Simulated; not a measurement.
**H_O in TiO2 (Pbcn), charge +2**

How does the lattice of TiO2 (Pbcn) respond to H_O at charge +2, and which states lie at the filling edge? The model is a cell of 96 host atoms with 1 O taken out and 1 H put in.

Main program and level: unnamed code; plane-wave PAW DFT, r2SCAN; relaxation and single points of a defect supercell at fixed charge in a uniform background.

### 1. The structure

The cell holds 96 atoms: 32 Ti, 63 O and 1 H. Cell: a = 9.092 Å, b = 11.028 Å, c = 9.789 Å, α = 90.0°, β = 90.0°, γ = 90.0°. It derives from TiO2 (space group Pbcn). Nearest the centre at fractional (0.386, 0.559, 0.540): H47 at 0.00 Å, Ti39 at 1.87 Å, Ti76 at 1.95 Å, Ti62 at 2.10 Å, O54 at 2.58 Å, O94 at 2.66 Å, O17 at 2.76 Å, O41 at 2.76 Å. The cell carries charge +2.

The host's dielectric constants go in as inputs: (8.12, 6.56, 7.66) for the electrons alone, (96.87, 32.60, 88.33) with the ions, computed on the host (DFPT, PBEsol, on the r2SCAN cell), and a cell off the functional's own equilibrium shifts the ionic part.

The cell's shortest repeat is 9.1 Å.

The run is spin-polarised, with the moment locked to 1 μB.

### 2. Relaxation, r2SCAN

Each atom starts 0.05 Å or so off its site in a random direction. Forces are taken at one point at (¼, ¼, ¼). The cell holds 2 electrons fewer than the neutral one, with a uniform background that keeps it neutral on the whole. The electron count is odd, so at least one spin is unpaired; this run locks the moment at 1 μB.

The input, qp2_M1.relax/input.yaml:

```yaml
crystal:
  lattice:
    - [9.09219236, 0.0, 0.0]
    - [0.0, 11.02767219, 0.0]
    - [0.0, 0.0, 9.78926936]
  atoms:
    - { symbol: Ti, position: [0.25, 0.33790918, 0.375] }
    - { symbol: Ti, position: [0.0, 0.41209082, 0.125] }
[... 3 atom lines left out ...]
    - { symbol: O, position: [0.11443544, 0.44091944, 0.45958336] }
    - { symbol: O, position: [0.38556456, 0.44091944, 0.29041664] }
[... 1 atom line left out ...]
    - { symbol: O, position: [0.36443544, 0.19091944, 0.29041664] }
[... 2 atom lines left out ...]
    - { symbol: O, position: [0.13556456, 0.19091944, 0.45958336] }
    - { symbol: Ti, position: [0.25, 0.33790918, 0.875] }
    - { symbol: Ti, position: [0.0, 0.41209082, 0.625] }
    - { symbol: Ti, position: [0.25, 0.16209082, 0.625] }
[... 1 atom line left out ...]
    - { symbol: O, position: [0.36443544, 0.30908056, 0.54041664] }
[... 1 atom line left out ...]
    - { symbol: O, position: [0.38556456, 0.44091944, 0.79041664] }
    - { symbol: O, position: [0.13556456, 0.30908056, 0.70958336] }
    - { symbol: O, position: [0.36443544, 0.19091944, 0.79041664] }
[... 3 atom lines left out ...]
    - { symbol: Ti, position: [0.25, 0.83790918, 0.375] }
[... 1 atom line left out ...]
    - { symbol: Ti, position: [0.25, 0.66209082, 0.125] }
    - { symbol: Ti, position: [0.0, 0.58790918, 0.375] }
[... 4 atom lines left out ...]
    - { symbol: O, position: [0.36443544, 0.69091944, 0.29041664] }
    - { symbol: O, position: [0.11443544, 0.55908056, 0.20958336] }
[... 1 atom line left out ...]
    - { symbol: O, position: [0.13556456, 0.69091944, 0.45958336] }
    - { symbol: Ti, position: [0.25, 0.83790918, 0.875] }
[... 1 atom line left out ...]
    - { symbol: Ti, position: [0.25, 0.66209082, 0.625] }
    - { symbol: Ti, position: [0.0, 0.58790918, 0.875] }
    - { symbol: O, position: [0.36443544, 0.80908056, 0.54041664] }
[... 2 atom lines left out ...]
    - { symbol: O, position: [0.13556456, 0.80908056, 0.70958336] }
    - { symbol: O, position: [0.36443544, 0.69091944, 0.79041664] }
    - { symbol: O, position: [0.11443544, 0.55908056, 0.70958336] }
    - { symbol: H, position: [0.38556456, 0.55908056, 0.54041664] }
[... 1 atom line left out ...]
    - { symbol: Ti, position: [0.75, 0.33790918, 0.375] }
    - { symbol: Ti, position: [0.5, 0.41209082, 0.125] }
[... 3 atom lines left out ...]
    - { symbol: O, position: [0.61443544, 0.44091944, 0.45958336] }
[... 1 atom line left out ...]
    - { symbol: O, position: [0.63556456, 0.30908056, 0.20958336] }
[... 3 atom lines left out ...]
    - { symbol: O, position: [0.63556456, 0.19091944, 0.45958336] }
[... 1 atom line left out ...]
    - { symbol: Ti, position: [0.5, 0.41209082, 0.625] }
[... 3 atom lines left out ...]
    - { symbol: O, position: [0.61443544, 0.44091944, 0.95958336] }
[... 1 atom line left out ...]
    - { symbol: O, position: [0.63556456, 0.30908056, 0.70958336] }
[... 4 atom lines left out ...]
    - { symbol: Ti, position: [0.75, 0.83790918, 0.375] }
[... 2 atom lines left out ...]
    - { symbol: Ti, position: [0.5, 0.58790918, 0.375] }
[... 1 atom line left out ...]
    - { symbol: O, position: [0.61443544, 0.94091944, 0.45958336] }
[... 3 atom lines left out ...]
    - { symbol: O, position: [0.61443544, 0.55908056, 0.20958336] }
[... 1 atom line left out ...]
    - { symbol: O, position: [0.63556456, 0.69091944, 0.45958336] }
[... 1 atom line left out ...]
    - { symbol: Ti, position: [0.5, 0.91209082, 0.625] }
    - { symbol: Ti, position: [0.75, 0.66209082, 0.625] }
    - { symbol: Ti, position: [0.5, 0.58790918, 0.875] }
[... 3 atom lines left out ...]
    - { symbol: O, position: [0.63556456, 0.80908056, 0.70958336] }
[... 1 atom line left out ...]
    - { symbol: O, position: [0.61443544, 0.55908056, 0.70958336] }
    - { symbol: O, position: [0.88556456, 0.55908056, 0.54041664] }
    - { symbol: O, position: [0.63556456, 0.69091944, 0.95958336] }
  host:
    repeats: [2, 2, 2]
    atoms:
      - { symbol: Ti, position: [0.5, 0.67581836, 0.75] }
      - { symbol: Ti, position: [0.0, 0.82418164, 0.25] }
      # ... 10 more atoms of the perfect host
total_charge: 2
basis:
  ecutwfc: 500
  xc_grid: 2
hamiltonian:
  xc: r2scan
  pseudopotentials: { kind: paw, paw: { folder: soft_1 } }
kpoints:
  mp_grid: { grid: [1, 1, 1], shift: [0.25, 0.25, 0.25] }
magnetization:
  spin_polarized: true
  initial_magnetization: 1
  spin_locking: { lock_magnetization: hard }
scf:
  occupations: { method: fixed }
  max_iter: 80
output:
  forces: true
  charged_corrections:
    epsilon: [8.12, 6.56, 7.66]
    static_epsilon: [96.87, 32.6, 88.33]
    defect_position: [0.385565, 0.559081, 0.540417]
relax:
  f_tol: 0.02
  max_steps: 80
  random_displacement: { amplitude: 0.05, seed: 6200 }
checkpoint:
  write: "../qp2_M1.relax.run"
  compress: false
  write_wavefunctions: true
  write_every: 100000
```

On the command line:

```
$ dft run input.yaml --threads 4 --pin off --max-ram 15073MiB --backend cpu --events-out ev --progress --plain --runs-dir out
```

Numbers of over 12 decimals in the logs are rounded to 6 here.

The program printed:

```text
[... repeated set-up lines and file paths are left out, and long positions are rounded to six places ...]
Warning: This run holds its total moment fixed (magnetization.spin_locking.lock_magnetization: hard) and mixes its density by anderson or broyden (scf.mixing.algorithm, typed or taken by auto). [...]
Engine: dft, aarch64-unknown-linux-gnu
Pseudopotentials: kind: paw
Pseudopotential: Ti, paw, valence charge 12, recommended cutoff 500 eV (meta_gga), soft_1/Ti.paw
Pseudopotential: O, paw, valence charge 6, recommended cutoff 500 eV (meta_gga), soft_1/O.paw
Pseudopotential: H, paw, valence charge 1, recommended cutoff 500 eV (meta_gga), soft_1/H.paw
Functional definition: r2SCAN
  parameter k0 = 0.174
  parameter k1 = 0.065
  parameter a1 = 4.9479
  exchange = r2scan_x(k0 = k0, k1 = k1, a1 = a1)
  correlation = r2scan_c
Crystal: 96 atoms, lattice volume = 981.528 Å³
Basis set: ecut = 500 eV, 24899 PW (Γ), exchange–correlation on 144×162×144 points (8 copies of the dense FFT grid, shifted against one another)
Bands: 477, of which v1, the nominal top of the filled ones, is band 381 counted from 1 (380 counted from 0)
Symmetry: 1 space group operations
k-points: 1
Non-local potential: Ti, projectors of the file, l = 0: 3, l = 1: 2, l = 2: 3, l = 3: 1
Non-local potential: O, projectors of the file, l = 0: 2, l = 1: 2, l = 2: 1
Non-local potential: H, projectors of the file, l = 0: 2, l = 1: 1
PAW form: soft (Blöchl's): semilocal exchange-correlation on the pseudo side does not see the compensation charge
PAW frozen core: Ti, regenerated for the run's functional (the file was generated under x = pbe(κ = 0.804, μ = 0.219515), c = pbe(β = 0.066725))
PAW frozen core: O, regenerated for the run's functional (the file was generated under x = pbe(κ = 0.804, μ = 0.219515), c = pbe(β = 0.066725))
PAW one-centre angular grid: Ti, 590 points (default); XC on 160 Gauss nodes
PAW one-centre angular grid: O, 302 points (default); XC on 160 Gauss nodes
PAW one-centre angular grid: H, 302 points (default); XC on 160 Gauss nodes
Initial density: superposition of atomic densities (chi_scale 0.1, normalization cell, long waves kept (reshape's long-wave potential 0.31 eV rms))
Starting moments: Σ|m| = 1 μB on 96 of 96 sites
Initial wavefunctions: pseudopotential atomic-orbital guess
Functional: x = r2scan, c = r2scan; τ floored in thin density (d = 2e-4 eV/Å³)
SCF iter   1: F=—  HF=-116142.501709 eV  |F-HF|=—  |Δ(HF+E_count)|=         —  Δρ=4.06e-2 (↑3.98e-2 ↓4.06e-2)  dr2=6.26e1  dr2_τ=2.57e0  dr2_m=2.79e-1  M=1.000 μB ∫|m|=1.076 μB  β_m=1.20  ethr=3.10e-3  ⟨swp⟩=4.0  Hψ=2578  notcnv=0  defer=184
preconditioner: auto → Resta (q_TF=auto, 2.615 Å⁻¹)  ε∞=7.2  [insulator: Δε(μ)=0.252 eV  Ē_g=10.662 eV  n_scr=282 (ndim 8)  ℏωp=26.6 eV  f_vac=0.000  ε∞_Penn≈7.2]
spin=Collinear: Resta preconditioning applied to the charge; magnetization (m = ρ↑ − ρ↓) channel mixes plain (no charge-response kernel on spin).
SCF iter   2: F=—  HF=-116141.579884 eV  |F-HF|=—  |Δ(HF+E_count)|=   9.22e-1  Δρ=2.29e-2 (↑2.29e-2 ↓2.28e-2)  dr2=1.87e1  dr2_τ=2.96e-1  dr2_m=3.13e-3  M=1.000 μB ∫|m|=1.211 μB  β_m=1.20  ethr=3.10e-3  ⟨swp⟩=2.0  Hψ=1531  notcnv=0  defer=183  κ⁻¹=1.0e0(r=1)
SCF iter   3: F=—  HF=-116143.706074 eV  |F-HF|=—  |Δ(HF+E_count)|=    2.13e0  Δρ=1.61e-2 (↑1.51e-2 ↓1.61e-2)  dr2=7.15e0  dr2_τ=1.04e-1  dr2_m=7.43e-2  M=1.000 μB ∫|m|=1.348 μB  β_m=1.20  ethr=2.45e-3  ⟨swp⟩=3.0  Hψ=1285  notcnv=0  defer=188  κ⁻¹=9.4e-2(r=2)
SCF iter   4: F=—  HF=-116144.317212 eV  |F-HF|=—  |Δ(HF+E_count)|=   6.11e-1  Δρ=9.34e-3 (↑9.34e-3 ↓9.10e-3)  dr2=2.57e0  dr2_τ=4.02e-2  dr2_m=1.13e-2  M=1.000 μB ∫|m|=1.403 μB  β_m=1.20  ethr=9.39e-4  ⟨swp⟩=2.0  Hψ=1216  notcnv=0  defer=189  κ⁻¹=4.4e-2(r=3)
SCF iter   5: F=—  HF=-116144.657478 eV  |F-HF|=—  |Δ(HF+E_count)|=   3.40e-1  Δρ=8.99e-3 (↑3.48e-3 ↓8.99e-3)  dr2=1.37e0  dr2_τ=2.54e-2  dr2_m=1.50e-1  M=1.000 μB ∫|m|=1.477 μB  β_m=1.20  ethr=3.38e-4  ⟨swp⟩=2.0  Hψ=1208  notcnv=0  defer=189  κ⁻¹=7.7e-3(r=4)
SCF iter   6: F=—  HF=-116144.642546 eV  |F-HF|=—  |Δ(HF+E_count)|=   1.49e-2  Δρ=4.44e-3 (↑2.78e-3 ↓4.44e-3)  dr2=4.36e-1  dr2_τ=7.16e-3  dr2_m=2.20e-2  M=1.000 μB ∫|m|=1.436 μB  β_m=1.20  ethr=1.80e-4  ⟨swp⟩=2.0  Hψ=1034  notcnv=0  defer=187  κ⁻¹=3.6e-3(r=5)
SCF iter   7: F=—  HF=-116144.663352 eV  |F-HF|=—  |Δ(HF+E_count)|=   2.08e-2  Δρ=3.67e-3 (↑1.57e-3 ↓3.67e-3)  dr2=2.57e-1  dr2_τ=4.10e-3  dr2_m=2.56e-2  M=1.000 μB ∫|m|=1.458 μB  β_m=1.20  ethr=5.73e-5  ⟨swp⟩=2.5  Hψ=1047  notcnv=0  defer=189  κ⁻¹=5.1e-4(r=6)
SCF iter   8: F=—  HF=-116144.671216 eV  |F-HF|=—  |Δ(HF+E_count)|=   7.86e-3  Δρ=2.03e-3 (↑1.11e-3 ↓2.03e-3)  dr2=8.33e-2  dr2_τ=1.66e-3  dr2_m=6.71e-3  M=1.000 μB ∫|m|=1.443 μB  β_m=1.20  ethr=3.38e-5  ⟨swp⟩=2.5  Hψ=777  notcnv=0  defer=189  κ⁻¹=4.6e-4(r=7)
SCF iter   9: F=—  HF=-116144.679704 eV  |F-HF|=—  |Δ(HF+E_count)|=   8.49e-3  Δρ=1.23e-3 (↑6.45e-4 ↓1.23e-3)  dr2=2.90e-2  dr2_τ=5.02e-4  dr2_m=2.60e-3  M=1.000 μB ∫|m|=1.444 μB  β_m=1.20  ethr=1.10e-5  ⟨swp⟩=3.0  Hψ=1016  notcnv=0  defer=189  κ⁻¹=1.7e-4(r=8)
SCF iter  10: F=—  HF=-116144.682311 eV  |F-HF|=—  |Δ(HF+E_count)|=   2.61e-3  Δρ=8.16e-4 (↑3.76e-4 ↓8.16e-4)  dr2=1.36e-2  dr2_τ=1.96e-4  dr2_m=1.16e-3  M=1.000 μB ∫|m|=1.444 μB  β_m=1.20  ethr=3.81e-6  ⟨swp⟩=2.0  Hψ=971  notcnv=0  defer=189  κ⁻¹=1.5e-4(r=8)
SCF iter  11: F=—  HF=-116144.682517 eV  |F-HF|=—  |Δ(HF+E_count)|=   2.06e-4  Δρ=3.00e-4 (↑2.06e-4 ↓3.00e-4)  dr2=1.77e-3  dr2_τ=3.16e-5  dr2_m=1.22e-4  M=1.000 μB ∫|m|=1.443 μB  β_m=1.20  ethr=1.79e-6  ⟨swp⟩=2.5  Hψ=1014  notcnv=0  defer=189  κ⁻¹=8.5e-5(r=8)
SCF iter  12: F=—  HF=-116144.684422 eV  |F-HF|=—  |Δ(HF+E_count)|=   1.91e-3  Δρ=2.11e-4 (↑1.02e-4 ↓2.11e-4)  dr2=8.98e-4  dr2_τ=1.56e-5  dr2_m=7.88e-5  M=1.000 μB ∫|m|=1.442 μB  β_m=1.20  ethr=2.32e-7  ⟨swp⟩=2.5  Hψ=1405  notcnv=0  defer=189  κ⁻¹=4.2e-5(r=8)
SCF iter  13: F=—  HF=-116144.684460 eV  |F-HF|=—  |Δ(HF+E_count)|=   3.71e-5  Δρ=7.29e-5 (↑6.19e-5 ↓7.29e-5)  dr2=1.06e-4  dr2_τ=2.60e-6  dr2_m=3.28e-6  M=1.000 μB ∫|m|=1.441 μB  β_m=1.20  ethr=1.18e-7  ⟨swp⟩=1.5  Hψ=962  notcnv=0  defer=189  κ⁻¹=3.1e-5(r=8)
SCF iter  14: F=—  HF=-116144.684494 eV  |F-HF|=—  |Δ(HF+E_count)|=   3.42e-5  Δρ=3.63e-5 (↑3.09e-5 ↓3.63e-5)  dr2=2.56e-5  dr2_τ=6.24e-7  dr2_m=1.26e-6  M=1.000 μB ∫|m|=1.441 μB  β_m=1.20  ethr=1.39e-8  ⟨swp⟩=2.5  Hψ=1335  notcnv=0  defer=187  κ⁻¹=9.5e-6(r=8)
[...]
SCF iter   4: F=—  HF=-116147.060227 eV  |F-HF|=—  |Δ(HF+E_count)|=   1.60e-5  Δρ=2.98e-5 (↑2.81e-5 ↓2.98e-5)  dr2=2.99e-5  dr2_τ=2.81e-7  dr2_m=2.00e-7  M=1.000 μB ∫|m|=1.258 μB  β_m=1.20  ethr=1.82e-8  ⟨swp⟩=2.0  Hψ=1229  notcnv=0  defer=168  κ⁻¹=6.1e-3(r=3)
SCF iter   5: F=—  HF=-116147.061977 eV  |F-HF|=—  |Δ(HF+E_count)|=   1.75e-3  Δρ=1.21e-5 (↑1.21e-5 ↓1.11e-5)  dr2=5.23e-6  dr2_τ=9.76e-8  dr2_m=2.18e-7  M=1.000 μB ∫|m|=1.258 μB  β_m=1.20  ethr=3.93e-9  ⟨swp⟩=2.0  Hψ=1229  notcnv=0  defer=168  κ⁻¹=2.9e-3(r=4)
SCF iter   6: F=—  HF=-116147.061977 eV  |F-HF|=—  |Δ(HF+E_count)|=   2.53e-8  Δρ=9.64e-6 (↑8.37e-6 ↓9.64e-6)  dr2=2.13e-6  dr2_τ=4.02e-8  dr2_m=5.03e-8  M=1.000 μB ∫|m|=1.258 μB  β_m=1.20  ethr=6.87e-10  ⟨swp⟩=2.0  Hψ=1229  notcnv=0  defer=168  κ⁻¹=6.1e-4(r=5)
SCF iter   7: F=—  HF=-116147.061977 eV  |F-HF|=—  |Δ(HF+E_count)|=   1.09e-7  Δρ=6.30e-6 (↑6.30e-6 ↓6.03e-6)  dr2=8.53e-7  dr2_τ=1.58e-8  dr2_m=1.23e-8  M=1.000 μB ∫|m|=1.258 μB  β_m=1.20  ethr=2.80e-10  ⟨swp⟩=2.0  Hψ=1229  notcnv=0  defer=168  κ⁻¹=2.4e-4(r=6)
SCF iter   8: F=—  HF=-116147.061977 eV  |F-HF|=—  |Δ(HF+E_count)|=   2.13e-7  Δρ=3.33e-6 (↑2.58e-6 ↓3.33e-6)  dr2=2.19e-7  dr2_τ=3.96e-9  dr2_m=8.03e-9  M=1.000 μB ∫|m|=1.258 μB  β_m=1.20  ethr=1.12e-10  ⟨swp⟩=2.0  Hψ=1229  notcnv=0  defer=168  κ⁻¹=3.5e-5(r=7)
SCF iter   9: F=-116147.061977 eV  HF=-116147.061977 eV  |F-HF|=8.32e-9  |Δ(HF+E_count)|=   7.13e-8  Δρ=1.35e-6 (↑1.24e-6 ↓1.35e-6)  dr2=5.03e-8  dr2_τ=6.87e-10  dr2_m=2.89e-10  M=1.000 μB ∫|m|=1.258 μB  ethr=1.31e-11  ⟨swp⟩=3.0  Hψ=2169  notcnv=0
SCF 17 converged in 9 iterations: F = -116147.061977 eV  dr2 = 5.03e-8
relax step  17: F+E_penalty+E_count = -116147.06197728 eV  Δ(F+E_penalty+E_count) = -3.959e-4 eV  max|allowed force component| = 1.659e-2 eV/Å  Δτ_max = 0.0106 Å  (9 SCF iters, accepted)
NSCF: frozen V_eff on 1 k-points
the band table was solved once a step of the walk had ended and its energy, with any forces and stress, was formed, with the checks that follow a solve (3652 applications of the Hamiltonian). They found nothing against the state; [...]
iter 1 solved again at ethr=6.60e-12 eV; its pass at ethr=3.10e-3 eV (dr2=5.02e-8 eV) is discarded
SCF iter   1: F=—  HF=-116147.061977 eV  |F-HF|=—  |Δ(HF+E_count)|=         —  Δρ=1.35e-6 (↑1.24e-6 ↓1.35e-6)  dr2=5.02e-8  dr2_τ=6.89e-10  dr2_m=2.90e-10  M=1.000 μB ∫|m|=1.258 μB  β_m=1.20  ethr=6.60e-12  ⟨swp⟩=1.0  Hψ=2648  notcnv=0
SCF iter   2: F=-116147.061977 eV  HF=-116147.061977 eV  |F-HF|=5.52e-9  |Δ(HF+E_count)|=   7.28e-9  Δρ=9.88e-7 (↑9.64e-7 ↓9.88e-7)  dr2=3.24e-8  dr2_τ=3.31e-10  dr2_m=2.64e-11  M=1.000 μB ∫|m|=1.258 μB  ethr=6.59e-12  ⟨swp⟩=2.0  Hψ=1721  notcnv=0
SCF 18 converged in 2 iterations: F = -116147.061977 eV  dr2 = 3.24e-8
NSCF: frozen V_eff on 1 k-points
the band table was solved once a step of the walk had ended and its energy, with any forces and stress, was formed, with the checks that follow a solve (2625 applications of the Hamiltonian). They found nothing against the state; [...]
SCF converged after 2 iterations
Stability not checked: this state was not tested for a lower state beside it, because the mixer in use, unlike msr1, does not test its closes by its own steps (another_mixer; see scf.mixing.algorithm and scf.lower_state_search)
Magnetization: 1.0000 μB (381.0000 up, 380.0000 down)
Absolute magnetization: 1.2595 μB (∫|ρ↑−ρ↓|, with the PAW one-centre terms)
Spin contamination: 0.0103 ħ² per cell (⟨S²⟩ above its minimum at these occupations)
Per-site moments (μB) at R_I (Å): [(-0.000261542, 0.766498), (-0.000328613, 0.766154), (-0.000753116, 0.773090), [... 93 left out ...]
Free energy (F): -116147.061977 eV
Harris-Foulkes:  -116147.061977 eV  (|F-HF|=5.52e-9)
Internal energy: -116147.061977 eV  (E = F + TS)
E sigma→0 (E₀):  -116147.061977 eV
Fermi energy:    8.424425 (↑ 8.417461, ↓ 8.424425) eV
--- Per-component energies (eV) ---
  E_band       = -6924.213758
  E_kinetic    = 19601.495850
  E_local      = -49681.502130  (includes V_loc(G=0)·N_el)
  E_nonlocal   = 5030.178004
  E_hartree    = 18715.953863
  E_xc         = -8106.624721
  E_vxc        = -11647.274475  (∫ρ·V_xc dr)
  E_paw        = -43897.469820  (= ΣΔE_a)
  E_vpaw       = -8403.970218  (= ΣTr[D̂ρ^β])
  E_aug_tail   = 0.016248  (compensation charges beyond the density's cutoff)
  E_vtau       = 744.936212  (kinetic-family band-sum trace: ∫τ·v_τ [+ j·A + Jᵃ·Aᵃ] dr)
  E_ewald      = -57798.986375
  E_core_change = -10.122895  (= ΣΔE_core)
  E_smearing   = -0.000000  (= −TS)
  E_closure    = -0.000000  (closes the sum)
  E_deformation_potential = 38.151977  (in the stress; not in F)
  Σ components = -116147.061977   (vs F -116147.061977, Δ=0.00e0)
--- Forces (eV/Å), atoms counted from 1 ---
  atom   1  Ti     0.00002790     0.00212180    -0.00811947
  atom   2  Ti     0.00215104    -0.00381451    -0.00237773
  [... 4 atoms left out ...]
  atom   7  O     -0.00889599    -0.00509168     0.01011255
  [... 9 atoms left out ...]
  atom  17  O     -0.00724468     0.00420609    -0.00861077
  [... 1 atom left out ...]
  atom  19  O     -0.00200067     0.00259408    -0.00129332
  [... 19 atoms left out ...]
  atom  39  Ti     0.00943345    -0.00865830    -0.00284002
  [... 1 atom left out ...]
  atom  41  O     -0.00260131     0.00493426    -0.00503445
  [... 5 atoms left out ...]
  atom  47  H     -0.01090301    -0.00538750    -0.00591109
  [... 6 atoms left out ...]
  atom  54  O      0.00223158    -0.00418055    -0.00237953
  [... 7 atoms left out ...]
  atom  62  Ti     0.00962189     0.00182798    -0.00421448
  [... 13 atoms left out ...]
  atom  76  Ti    -0.00169033    -0.00657105     0.00875677
  [... 17 atoms left out ...]
  atom  94  O      0.00449348     0.00584602     0.00425734
  [... 2 atoms left out ...]
  max |Σ_I F_I| component: 3.51e-3 eV/Å
--- Charged-cell corrections in eV (Makov–Payne, q = +2.000 e, ε = [96.870, 32.600, 88.330]) ---
  F (periodic)     = -116147.061977  (uncorrected; the corrections below are reported, never added to it)
  E_corr1          = +0.101681  (monopole, q²α_M/2ε̄L, of the cell on which ε is isotropic)
  F Makov-Payne    = -116146.960296  (F + E_corr1; no measured alignment; for a localised charge, not one spread in a band: unchecked)
  no potential alignment in this run, which stands beside a crystal: run the host's input off dft write-host-input, and read the two finished runs by dft place-levels (neither reads a slab, a wire or a sheet, whose cell leaves a vacuum)
--- Band table (eV) ---
  k-point 0 ↑: bands = ["-50.1372", "-50.1243", "-50.1117", "-50.1083", [... 469 left out ...] "13.4447", "13.4947", "13.5789", "13.5961"]
  k-point 0 ↓: bands = ["-50.1386", "-50.1336", "-50.1222", "-50.1169", [... 469 left out ...] "13.4458", "13.4986", "13.5817", "13.5990"]
--- Relaxed structure (17 steps of the walk, 16 accepted, 0 SCFs on fresh bases) ---
  F+E_penalty+E_count = -116147.06197728 eV   max|allowed force component| = 1.659e-2 eV/Å
  atoms:
    - { symbol: Ti, position: [0.250356, 0.339055, 0.376787] }
    - { symbol: Ti, position: [0.002557, 0.411050, 0.125695] }
    [... 4 atoms left out ...]
    - { symbol: O, position: [0.385223, 0.442466, 0.291437] }
    [... 9 atoms left out ...]
    - { symbol: O, position: [0.362529, 0.310870, 0.541535] }
    [... 1 atom left out ...]
    - { symbol: O, position: [0.382867, 0.441983, 0.787411] }
    [... 19 atoms left out ...]
    - { symbol: Ti, position: [0.233253, 0.675316, 0.630171] }
    [... 1 atom left out ...]
    - { symbol: O, position: [0.364880, 0.806373, 0.539551] }
    [... 5 atoms left out ...]
    - { symbol: H, position: [0.387047, 0.560627, 0.538923] }
    [... 6 atoms left out ...]
    - { symbol: O, position: [0.610145, 0.442121, 0.460046] }
    [... 7 atoms left out ...]
    - { symbol: Ti, position: [0.505288, 0.408916, 0.628995] }
    [... 13 atoms left out ...]
    - { symbol: Ti, position: [0.507078, 0.587385, 0.366168] }
    [... 17 atoms left out ...]
    - { symbol: O, position: [0.609463, 0.557452, 0.706897] }
    [... 2 atoms left out ...]
```

It took 28 min on 4 threads of Arm Neoverse V2, shared host; peak memory 6.8 GiB.

(Continued in part 2 of 2.)

[Logs are printed without paths, hosts, clocks, repeated set-up lines and the standing remarks that a program may print on its own settings, such as how far it seeks lower states.]

[Hosts, paths, dates, database ids (printed as entryN), source tags and the programs' standing remarks are cut or masked in the printed files.]

[A defect's name tells the site on which it was built; relaxed atoms can leave that site.]

[For some hosts the program warned that the k-mesh of the response run may be too coarse for force constants and the static dielectric constant; such warnings are not shown here.]
